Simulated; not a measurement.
# The (110) face of SnP (12-atom slab): surface electronic structure

How far below the vacuum do the levels of the (110) face of SnP (12-atom slab) lie, and where along the normal do they sit?

Calculated with an electronic-structure code; DFT, PBEsol, plane-wave PAW, default files, scalar-relativistic, in the first sound run; inputs show where later runs differ.

## Step 1: The structure

The structure is tetragonal, space group I4mm (No. 107). The conventional cell has a = 3.831 Å, b = 3.831 Å, c = 5.963 Å, α = 90.00°, β = 90.00°, γ = 90.00°. Sn has 5 P at 2.55 to 2.74 Å nearest. Nearest to P lie 5 Sn at 2.55 to 2.74 Å. Farther neighbours are not listed.

## Step 2: The crystal that the slab is cut from

The crystal itself, as given and without relaxation, is the reference for what the surface changes.

input.yaml

```yaml
crystal:
  lattice:
    - [-1.9155, 1.9155, 2.9815]
    - [1.9155, -1.9155, 2.9815]
    - [1.9155, 1.9155, -2.9815]
  atoms:
    - { symbol: Sn, position: [0.0, 0.0, 0.0] }
    - { symbol: P, position: [0.428, 0.428, 0.0] }
kpoints:
  mp_grid: { grid: [8, 8, 8] }
scf:
  occupations: { method: fermi_dirac, width: 0.02 }
  n_extra_bands: 4
hamiltonian:
  xc: pbesol
  pseudopotentials: { kind: paw }
output:
  forces: true
  stress: true
```

On the command line:

```
dft run input.yaml --threads 4 --pin off --max-ram 14336MiB --backend cpu --events-out ev --progress --plain --runs-dir out
```

Numbers of over 12 decimals in the logs are rounded to 6 here.

The log of the run:

```text
scf.n_extra_bands = 4 over 10 filled bands (N_el = 19.0): the run solves 14 bands
Engine: dft, aarch64-unknown-linux-gnu
Pseudopotentials: kind: paw
Pseudopotential: Sn, paw, valence charge 14, recommended cutoff 420 eV (normal), Sn.paw
Pseudopotential: P, paw, valence charge 5, recommended cutoff 420 eV (normal), P.paw
Functional definition: PBEsol
  exchange = pbesol_x
  correlation = pbesol_c
Crystal: 2 atoms, lattice volume = 43.758 Å³
Basis set: ecut = 420 eV, 869 PW (Γ), exchange–correlation on 54×54×54 points (8 copies of the dense FFT grid, shifted against one another)
Bands: 14, of which v1, the nominal top of the filled ones, is band 10 counted from 1 (9 counted from 0)
Symmetry: 8 space group operations
Space group: I4mm (ITA 107), of the structure as read, at distance tolerance 3.5e-5 Å
k-points: 59 of 512 (time reversal used)
Non-local potential: Sn, projectors of the file, l = 0: 2, l = 1: 2, l = 2: 2, l = 3: 2
Non-local potential: P, projectors of the file, l = 0: 2, l = 1: 2, l = 2: 2
PAW form: soft (Blöchl's): semilocal exchange-correlation on the pseudo side does not see the compensation charge
PAW frozen core: Sn, regenerated for the run's functional, and the local potential with it (the file was generated under x = pbe(κ = 0.804, μ = 0.219515), c = pbe(β = 0.066725))
PAW frozen core: P, regenerated for the run's functional, and the local potential with it (the file was generated under x = pbe(κ = 0.804, μ = 0.219515), c = pbe(β = 0.066725))
PAW one-centre angular grid: Sn, 590 points (default); XC on 64 Gauss nodes
PAW one-centre angular grid: P, 110 points (default); XC on 64 Gauss nodes
Initial density: superposition of atomic densities (neutral atoms: chi_scale 0, normalization atom), corrected by the library's trained network
Initial wavefunctions: pseudopotential atomic-orbital guess
Functional: x = pbesol(κ = 0.804, μ = 0.123457), c = pbesol(β = 0.046)
SCF iter   1: F=—  HF=-6689.908033 eV  |F-HF|=—  |Δ(HF+E_count)|=         —  Δρ=4.13e-3  dr2=1.18e-2  ethr=1.77e-3  ⟨swp⟩=6.8  Hψ=5474  notcnv=0
preconditioner: auto → Kerker (q_TF=auto, 2.374 Å⁻¹)  [metal: Δε(μ)=0.043 eV  Ē_g=18.333 eV  σ=0.020 eV  W_gap=0.45  n_scr=14 (ndim 8)  ℏωp=24.5 eV  f_vac=0.000  D(μ)=0.99/eV (n_scr^D=8)]
SCF iter   2: F=—  HF=-6689.904127 eV  |F-HF|=—  |Δ(HF+E_count)|=   3.91e-3  Δρ=2.42e-3  dr2=3.66e-3  ethr=6.20e-5  ⟨swp⟩=2.3  Hψ=1646  notcnv=0  defer=17
SCF iter   3: F=—  HF=-6689.903083 eV  |F-HF|=—  |Δ(HF+E_count)|=   1.04e-3  Δρ=7.73e-4  dr2=1.55e-4  ethr=1.93e-5  ⟨swp⟩=2.0  Hψ=1618  notcnv=0  defer=17
SCF iter   4: F=—  HF=-6689.902999 eV  |F-HF|=—  |Δ(HF+E_count)|=   8.44e-5  Δρ=3.35e-4  dr2=3.35e-5  ethr=8.15e-7  ⟨swp⟩=2.1  Hψ=1284  notcnv=0  defer=17
SCF iter   5: F=—  HF=-6689.902998 eV  |F-HF|=—  |Δ(HF+E_count)|=   9.87e-7  Δρ=1.08e-4  dr2=4.41e-6  ethr=1.77e-7  ⟨swp⟩=2.0  Hψ=1335  notcnv=0  defer=17
SCF iter   6: F=—  HF=-6689.902996 eV  |F-HF|=—  |Δ(HF+E_count)|=   1.43e-6  Δρ=2.94e-5  dr2=3.88e-7  ethr=2.32e-8  ⟨swp⟩=2.2  Hψ=1361  notcnv=0  defer=17
SCF iter   7: F=-6689.902996 eV  HF=-6689.902996 eV  |F-HF|=1.11e-8  |Δ(HF+E_count)|=   8.02e-8  Δρ=5.60e-6  dr2=1.36e-8  ethr=5.26e-10  ⟨swp⟩=5.2  Hψ=2973  notcnv=0
SCF 1 converged in 7 iterations: F = -6689.902996 eV  dr2 = 1.36e-8
  greatest PAW one-centre occupation: 0.992 electrons in one spin orbital (limit 2), on the Sn atom at site 0 (counted from 0), in its partial waves of l = 2
SCF converged after 7 iterations
Free energy (F): -6689.902996 eV
Harris-Foulkes:  -6689.902996 eV  (|F-HF|=1.11e-8)
Internal energy: -6689.901839 eV  (E = F + TS)
E sigma→0 (E₀):  -6689.902417 eV
Entropy (-TS):   -0.001158 eV (-0.579 meV/atom)
Fermi energy:    10.062592 eV
--- Per-component energies (eV) ---
  E_band       = -75.232783
  E_kinetic    = 257.232077
  E_local      = -982.113751  (includes V_loc(G=0)·N_el)
  E_nonlocal   = 3.964879
  E_hartree    = 583.518937
  E_xc         = -440.224701
  E_vxc        = -157.670721  (∫ρ·V_xc dr)
  E_paw        = -4620.128848  (= ΣΔE_a)
  E_vpaw       = -363.688198  (= ΣTr[D̂ρ^β])
  E_aug_tail   = 0.000003  (compensation charges beyond the density's cutoff)
  E_ewald      = -1492.481370
  E_core_change = 0.330936  (= ΣΔE_core)
  E_smearing   = -0.001158  (= −TS)
  E_closure    = 0.000000  (closes the sum)
  Σ components = -6689.902996   (vs F -6689.902996, Δ=0.00e0)
--- Forces (eV/Å), atoms counted from 1 ---
  atom   1  Sn    -0.00000000    -0.00000000    -0.30017494
  atom   2  P      0.00000000     0.00000000     0.30016849
  max |Σ_I F_I| component: 6.45e-6 eV/Å
--- Stress (GPa, compression-positive) ---
       -1.134902       0.000000      -0.000000
        0.000000      -1.134902       0.000000
       -0.000000      -0.000000       3.301246
  P = ⅓ Tr σ = 0.3438 GPa (3.438 kbar)
```

It took 1.2 s on 4 threads of Arm Neoverse V1, shared host; peak memory 0.35 GiB.

Numbers from this step:

```
free energy             : -6689.9030 eV
energy at zero smearing : -6689.9024 eV
smearing term TS        : 0.001158 eV
Fermi energy            : 10.06 eV
symmetry operations     : 8
pressure                : 0.3438 GPa
```

Forces of up to 0.30 eV/Å remain, so this geometry is not at rest at this level.

## Step 3: Relaxing the atoms

System of this step: SnP. The cell holds 12 atoms: 6 P and 6 Sn. Its edges and angles: a = 4.028 Å, b = 5.418 Å, c = 26.545 Å, α = 90.0°, β = 90.0°, γ = 132.3°. It derives from SnP. How the cell was made: stoichiometric; both faces alike. Regions: L1, 2 atoms (1 Sn and 1 P); L2, 2 atoms (1 Sn and 1 P); L3, 2 atoms (1 P and 1 Sn); rest, 6 atoms (3 P and 3 Sn). Vacuum lies along c.

Levels and vacuum steps follow bond lengths, so the atoms are relaxed first. 4 atoms are held to stand for the bulk.

input.yaml

```yaml
crystal:
  lattice:
    - [4.0283523617, 0.0, 0.0]
    - [-3.6433160961, 4.0099089546, 0.0]
    - [0.0, 0.0, 26.5446303936]
  atoms:
    - { symbol: P, position: [0.856, 0.428, 0.755129384] }
    - { symbol: Sn, position: [1.0, 1.0, 0.755129384] }
    - { symbol: P, position: [0.856, 0.928, 0.65307763] }
    - { symbol: Sn, position: [1.0, 0.5, 0.65307763] }
    - { symbol: P, position: [0.856, 0.428, 0.551025877] }
    - { symbol: Sn, position: [1.0, 1.0, 0.551025877] }
    - { symbol: P, position: [0.856, 0.928, 0.448974123] }
    - { symbol: Sn, position: [1.0, 0.5, 0.448974123] }
    - { symbol: P, position: [0.856, 0.428, 0.34692237] }
    - { symbol: Sn, position: [1.0, 1.0, 0.34692237] }
    - { symbol: P, position: [0.856, 0.928, 0.244870616] }
    - { symbol: Sn, position: [1.0, 0.5, 0.244870616] }
kpoints:
  mp_grid: { grid: [8, 8, 1] }
scf:
  occupations: { method: fermi_dirac, width: 0.02 }
  n_extra_bands: 11
hamiltonian:
  xc: pbesol
  pseudopotentials: { kind: paw }
output:
  forces: true
  write_potential: true
  volumetric_format: []
relax:
  f_tol: 0.03
  max_steps: 45
  constraints: [{ sites: [4, 5, 6, 7] }]
```

The log of the run:

```text
[...]
Crystal: 12 atoms, lattice volume = 428.784 Å³
Basis set: ecut = 420 eV, 8369 PW (Γ), exchange–correlation on 54×80×360 points (8 copies of the dense FFT grid, shifted against one another)
Bands: 68, of which v1, the nominal top of the filled ones, is band 57 counted from 1 (56 counted from 0)
Symmetry: 4 space group operations
[...]
k-points: 21 of 64 (time reversal used)
[...]
SCF iter   1: F=—  HF=-40138.346194 eV  |F-HF|=—  |Δ(HF+E_count)|=         —  Δρ=3.66e-3  dr2=1.50e-1  ethr=1.77e-3  ⟨swp⟩=10.4  Hψ=7355  notcnv=0  defer=3
[...]
SCF iter   6: F=-40138.308251 eV  HF=-40138.308255 eV  |F-HF|=4.20e-6  |Δ(HF+E_count)|=   1.45e-5  Δρ=2.75e-5  dr2=6.90e-6  ethr=1.97e-8  ⟨swp⟩=13.4  Hψ=15245  notcnv=0
SCF 1 converged in 6 iterations: F = -40138.308251 eV  dr2 = 6.90e-6
[...]
relax step   1: F+E_penalty+E_count = -40138.30825074 eV  Δ(F+E_penalty+E_count) = +0.000e0 eV  max|allowed force component| = 4.305e-1 eV/Å  Δτ_max = 0.0000 Å  (6 SCF iters, dr2 threshold 2.25e-5 eV, accepted)
[...]
iter 1 solved again at ethr=8.47e-5 eV; its pass at ethr=3.10e-3 eV (dr2=9.66e-2 eV) is discarded
[...]
SCF iter   6: F=-40138.378841 eV  HF=-40138.378845 eV  |F-HF|=4.08e-6  |Δ(HF+E_count)|=   1.19e-6  Δρ=2.06e-5  dr2=5.50e-6  ethr=1.02e-8  ⟨swp⟩=13.2  Hψ=15087  notcnv=0
SCF 2 converged in 6 iterations: F = -40138.378841 eV  dr2 = 5.50e-6
[...]
relax step   2: F+E_penalty+E_count = -40138.37884084 eV  Δ(F+E_penalty+E_count) = -7.059e-2 eV  max|allowed force component| = 4.296e-1 eV/Å  Δτ_max = 0.1932 Å  (6 SCF iters, dr2 threshold 1.16e-5 eV, accepted)
SCF iter   1: F=—  HF=-40138.429487 eV  |F-HF|=—  |Δ(HF+E_count)|=         —  Δρ=1.48e-3  dr2=1.48e-2  ethr=1.07e-4  ⟨swp⟩=6.2  Hψ=3844  notcnv=0  defer=86
[...]
SCF iter   5: F=-40138.426842 eV  HF=-40138.426845 eV  |F-HF|=3.57e-6  |Δ(HF+E_count)|=   1.82e-6  Δρ=2.55e-5  dr2=6.49e-6  ethr=1.01e-8  ⟨swp⟩=13.5  Hψ=15092  notcnv=0
SCF 3 converged in 5 iterations: F = -40138.426842 eV  dr2 = 6.49e-6
[...]
relax step   3: F+E_penalty+E_count = -40138.42684168 eV  Δ(F+E_penalty+E_count) = -4.800e-2 eV  max|allowed force component| = 4.957e-2 eV/Å  Δτ_max = 0.0593 Å  (5 SCF iters, dr2 threshold 1.15e-5 eV, accepted)
SCF iter   1: F=—  HF=-40138.428290 eV  |F-HF|=—  |Δ(HF+E_count)|=         —  Δρ=6.57e-4  dr2=1.69e-3  ethr=2.51e-5  ⟨swp⟩=5.1  Hψ=3213  notcnv=0  defer=87
[...]
SCF iter   6: F=-40138.428076 eV  HF=-40138.428076 eV  |F-HF|=5.34e-8  |Δ(HF+E_count)|=   1.57e-7  Δρ=2.43e-6  dr2=6.89e-8  ethr=8.77e-11  ⟨swp⟩=10.1  Hψ=12353  notcnv=0
SCF 4 converged in 6 iterations: F = -40138.428076 eV  dr2 = 6.89e-8
relax step   4: F+E_penalty+E_count = -40138.42807582 eV  Δ(F+E_penalty+E_count) = -1.234e-3 eV  max|allowed force component| = 1.442e-2 eV/Å  Δτ_max = 0.0248 Å  (6 SCF iters, accepted)
NSCF: frozen V_eff on 21 k-points
the band table was solved once a step of the walk had ended and its energy, with any forces and stress, was formed, with the checks that follow a solve (7689 applications of the Hamiltonian). They found nothing against the state; the energy, forces and stress were not computed again (output.eigenvalues in the input reference)
WARN: The output density's exchange-correlation potential varies sharply where the density is thin. Do not read a vacuum level from v_tot or v_xc, or from such a field of the output density. On a cell that repeats whose density bears no net charge and no dipole along the vacuum's axis use v_es (v_loc + v_h of the components); under efield.dipole_correction with no amplitude use v_es + v_field, which holds any externa [...]
SCF converged after 6 iterations
Free energy (F): -40138.428076 eV
[...]
Internal energy: -40138.420021 eV  (E = F + TS)
E sigma→0 (E₀):  -40138.424049 eV
Entropy (-TS):   -0.008055 eV (-0.671 meV/atom)
Fermi energy:    4.376531 eV
[...]
--- Forces (eV/Å), atoms counted from 1 ---
  atom   1  P      0.00003814     0.00003466     0.00766715
  atom   2  Sn    -0.00223952    -0.00203478    -0.01399230
  atom   3  P      0.00027476     0.00024964     0.01442216
  atom   4  Sn     0.00308756     0.00280529    -0.00396501
  atom   5  P      0.23422035     0.21280751    -0.16158006
  atom   6  Sn    -0.23537250    -0.21385433    -0.14120919
  atom   7  P      0.23422035     0.21280751     0.16158006
  atom   8  Sn    -0.23537250    -0.21385433     0.14120919
  atom   9  P      0.00027476     0.00024964    -0.01442216
  atom  10  Sn     0.00308756     0.00280529     0.00396501
  atom  11  P      0.00003814     0.00003466    -0.00766715
  atom  12  Sn    -0.00223952    -0.00203478     0.01399230
  max |Σ_I F_I| component: 1.76e-5 eV/Å
--- Band table (eV; the first three rows and the last of 21) ---
  k-point 0: bands = [... 53 lower, 2.8444, 2.9015, 3.0947, 3.3884, 3.7664, 4.5649, 5.1646, 6.2930, ... 7 higher]
  k-point 1: bands = [... 53 lower, 2.9707, 3.0746, 3.2207, 3.8953, 4.0319, 4.7324, 5.1240, 6.8107, ... 7 higher]
  k-point 2: bands = [... 53 lower, 3.1153, 3.2090, 3.4385, 4.4322, 4.6528, 5.1975, 5.3713, 6.2841, ... 7 higher]
  k-point 20: bands = [... 53 lower, 1.2449, 1.2501, 2.0482, 2.6310, 3.5286, 4.4224, 5.1185, 6.5823, ... 7 higher]
--- Relaxed structure (4 steps of the walk, 4 accepted, 0 SCFs on fresh bases) ---
  F+E_penalty+E_count = -40138.42807582 eV   max|allowed force component| = 1.442e-2 eV/Å
  atoms:
    - { symbol: P, position: [0.874226, 0.437113, 0.753784] }
    - { symbol: Sn, position: [0.996371, 0.998185, 0.750735] }
    - { symbol: P, position: [0.858462, 0.929231, 0.652106] }
    - { symbol: Sn, position: [0.982167, 0.491084, 0.655040] }
    - { symbol: P, position: [0.856000, 0.428000, 0.551025877] }
    - { symbol: Sn, position: [1.000000, 1.000000, 0.551025877] }
    - { symbol: P, position: [0.856000, 0.928000, 0.448974123] }
    - { symbol: Sn, position: [1.000000, 0.500000, 0.448974123] }
    - { symbol: P, position: [0.858462, 0.429231, 0.347894] }
    - { symbol: Sn, position: [0.982167, 0.991084, 0.344960] }
    - { symbol: P, position: [0.874226, 0.937113, 0.246216] }
    - { symbol: Sn, position: [0.996371, 0.498185, 0.249265] }
```

The job ended after 73 s (4 threads; peak memory 1.2 GiB).

Step by step:

```
step  energy less that of the first step (eV)  largest force component (eV/Å)
   1                                   0.0000                          0.4305
   2                                  -0.0706                          0.4296
   3                                  -0.1186                          0.0496
   4                                  -0.1198                          0.0144
```

Forces are held to the 4 operations that the run works with; a distortion that breaks them can't arise in this run.

The atoms that moved most (Å):

```
atom      dx      dy      dz  length
 Sn2  -0.008  -0.007  -0.117   0.117
Sn12  -0.008  -0.007   0.117   0.117
 Sn4  -0.039  -0.036   0.052   0.074
Sn10  -0.039  -0.036  -0.052   0.074
  P1   0.040   0.037  -0.036   0.065
 P11   0.040   0.037   0.036   0.065
  P3   0.005   0.005  -0.026   0.027
  P9   0.005   0.005   0.026   0.027
```

This step gave:

- free energy: -40138.4281 eV
- energy at zero smearing: -40138.4240 eV
- smearing term TS: 0.008055 eV
- Fermi energy: 4.377 eV
- symmetry operations: 4
- work function, upper face: 4.294 eV
- work function, lower face: 4.294 eV

The relaxation ends 10.0 meV an atom lower, with a largest force component of 0.014 eV/Å on the free atoms.

## Step 4: Layer-resolved bands, DOS and potential

This is the main run. States are solved along the surface zone's path and weighed by where they lie along the normal, since photoemission sees the top layers.

input.yaml

```yaml
crystal:
  lattice:
    - [4.0283523617, 0.0, 0.0]
    - [-3.6433160961, 4.0099089546, 0.0]
    - [0.0, 0.0, 26.5446303936]
  atoms:
    - { symbol: P, position: [0.8742256631, 0.4371128316, 0.7537837332] }
    - { symbol: Sn, position: [0.9963707094, 0.9981853547, 0.7507354753] }
    - { symbol: P, position: [0.8584623356, 0.9292311678, 0.6521059788] }
    - { symbol: Sn, position: [0.9821673423, 0.4910836711, 0.6550404195] }
    - { symbol: P, position: [0.856, 0.428, 0.551025877] }
    - { symbol: Sn, position: [1.0, 1.0, 0.551025877] }
    - { symbol: P, position: [0.856, 0.928, 0.448974123] }
    - { symbol: Sn, position: [1.0, 0.5, 0.448974123] }
    - { symbol: P, position: [0.8584623356, 0.4292311678, 0.3478940212] }
    - { symbol: Sn, position: [0.9821673423, 0.9910836711, 0.3449595805] }
    - { symbol: P, position: [0.8742256631, 0.9371128316, 0.2462162668] }
    - { symbol: Sn, position: [0.9963707094, 0.4981853547, 0.2492645247] }
kpoints:
  mp_grid: { grid: [10, 10, 1] }
scf:
  occupations: { method: fermi_dirac, width: 0.02 }
  n_extra_bands: 15
hamiltonian:
  xc: pbesol
  pseudopotentials: { kind: paw }
output:
  forces: true
  write_potential: true
  volumetric_format: []
  dos:
    projected: true
    de: 0.05
    e_range: [-30, 12]
    method: { smearing: { sigma: 0.12, scheme: gaussian } }
  eigenstates:
    kpoints:
      - [0.5, 0.0, 0.0]
      - [0.4375, 0.0, 0.0]
      - [0.375, 0.0, 0.0]
      - [0.3125, 0.0, 0.0]
      - [0.25, 0.0, 0.0]
      - [0.1875, 0.0, 0.0]
      # [... 20 more points ...]
      - [0.07142857, 0.07142857, 0.0]
      - [0.03571429, 0.03571429, 0.0]
    e_range: [-8.0, 6.0]
    unfold:
      supercell_matrix: [[1, 0, 0], [0, 1, 0], [0, 0, 1]]
      layers:
        axis: 3
        edges: [0.095527, 0.298579, 0.450628, 0.549372, 0.704412, 0.904472]
```

The log of the run:

```text
[...]
Crystal: 12 atoms, lattice volume = 428.784 Å³
Basis set: ecut = 420 eV, 8369 PW (Γ), exchange–correlation on 54×80×360 points (8 copies of the dense FFT grid, shifted against one another)
Bands: 72, of which v1, the nominal top of the filled ones, is band 57 counted from 1 (56 counted from 0)
Symmetry: 4 space group operations
[...]
k-points: 31 of 100 (time reversal used)
[...]
SCF iter   1: F=—  HF=-40138.476565 eV  |F-HF|=—  |Δ(HF+E_count)|=         —  Δρ=3.56e-3  dr2=9.69e-2  ethr=1.77e-3  ⟨swp⟩=10.2  Hψ=11830  notcnv=0  defer=48
[...]
SCF iter   8: F=-40138.441396 eV  HF=-40138.441396 eV  |F-HF|=1.37e-9  |Δ(HF+E_count)|=   2.92e-8  Δρ=1.68e-6  dr2=1.84e-8  ethr=8.77e-11  ⟨swp⟩=21.5  Hψ=21552  notcnv=0
SCF 1 converged in 8 iterations: F = -40138.441396 eV  dr2 = 1.84e-8
[...]
SCF converged after 8 iterations
Free energy (F): -40138.441396 eV
[...]
Internal energy: -40138.435858 eV  (E = F + TS)
E sigma→0 (E₀):  -40138.438627 eV
Entropy (-TS):   -0.005539 eV (-0.462 meV/atom)
Fermi energy:    4.420350 eV
[...]
--- Forces (eV/Å), atoms counted from 1 ---
  atom   1  P      0.02630816     0.02390302     0.09167531
  atom   2  Sn    -0.03016246    -0.02740495    -0.05282022
  atom   3  P     -0.00369538    -0.00335754     0.01321681
  atom   4  Sn     0.01898710     0.01725127    -0.04672407
  atom   5  P      0.24320534     0.22097108    -0.13236957
  atom   6  Sn    -0.25464484    -0.23136477    -0.14443605
  atom   7  P      0.24320534     0.22097108     0.13236957
  atom   8  Sn    -0.25464484    -0.23136477     0.14443605
  atom   9  P     -0.00369538    -0.00335754    -0.01321681
  atom  10  Sn     0.01898710     0.01725127     0.04672407
  atom  11  P      0.02630816     0.02390302    -0.09167531
  atom  12  Sn    -0.03016246    -0.02740495     0.05282022
  max |Σ_I F_I| component: 4.17e-6 eV/Å
--- Band table (eV; the first three rows and the last of 31) ---
  k-point 0: bands = [... 53 lower, 2.8528, 2.9127, 3.0854, 3.3856, 3.7728, 4.5692, 5.1734, 6.3085, ... 11 higher]
  k-point 1: bands = [... 53 lower, 2.9390, 3.0951, 3.1871, 3.8337, 3.8344, 4.6760, 5.1473, 6.6480, ... 11 higher]
  k-point 2: bands = [... 53 lower, 3.0323, 3.1435, 3.3290, 4.1941, 4.5085, 4.9841, 5.1726, 6.6240, ... 11 higher]
  k-point 30: bands = [... 53 lower, 1.2472, 1.2568, 2.0531, 2.6311, 3.5312, 4.4287, 5.1244, 6.5927, ... 11 higher]
```

Run time: 78 s. Hardware: 4 threads; peak memory 1.6 GiB.

This step gave:

```
free energy                                    : -40138.4414 eV
energy at zero smearing                        : -40138.4386 eV
smearing term TS                               : 0.005539 eV
Fermi energy                                   : 4.420 eV
zero of energy                                 : Fermi level
share of occupied states in no projected shell : 0.0042 of the occupied states in the window
DOS at the Fermi level                         : 4.599 states/eV/cell
work function, upper face                      : 4.244 eV
work function, lower face                      : 4.244 eV
```

(Continued in part 2 of 4.)

[Logs are printed without paths, hosts, clocks, repeated set-up lines and the standing remarks that a program may print on its own settings, such as how far it seeks lower states.]

[Hosts, paths, dates, database ids (printed as entryN), source tags and the programs' standing remarks are cut or masked in the printed files.]

[Maps of the electrostatic potential energy from the program leave out the sawtooth potential of an applied field or a dipole correction, so their vacuum need not be flat; work functions include it.]
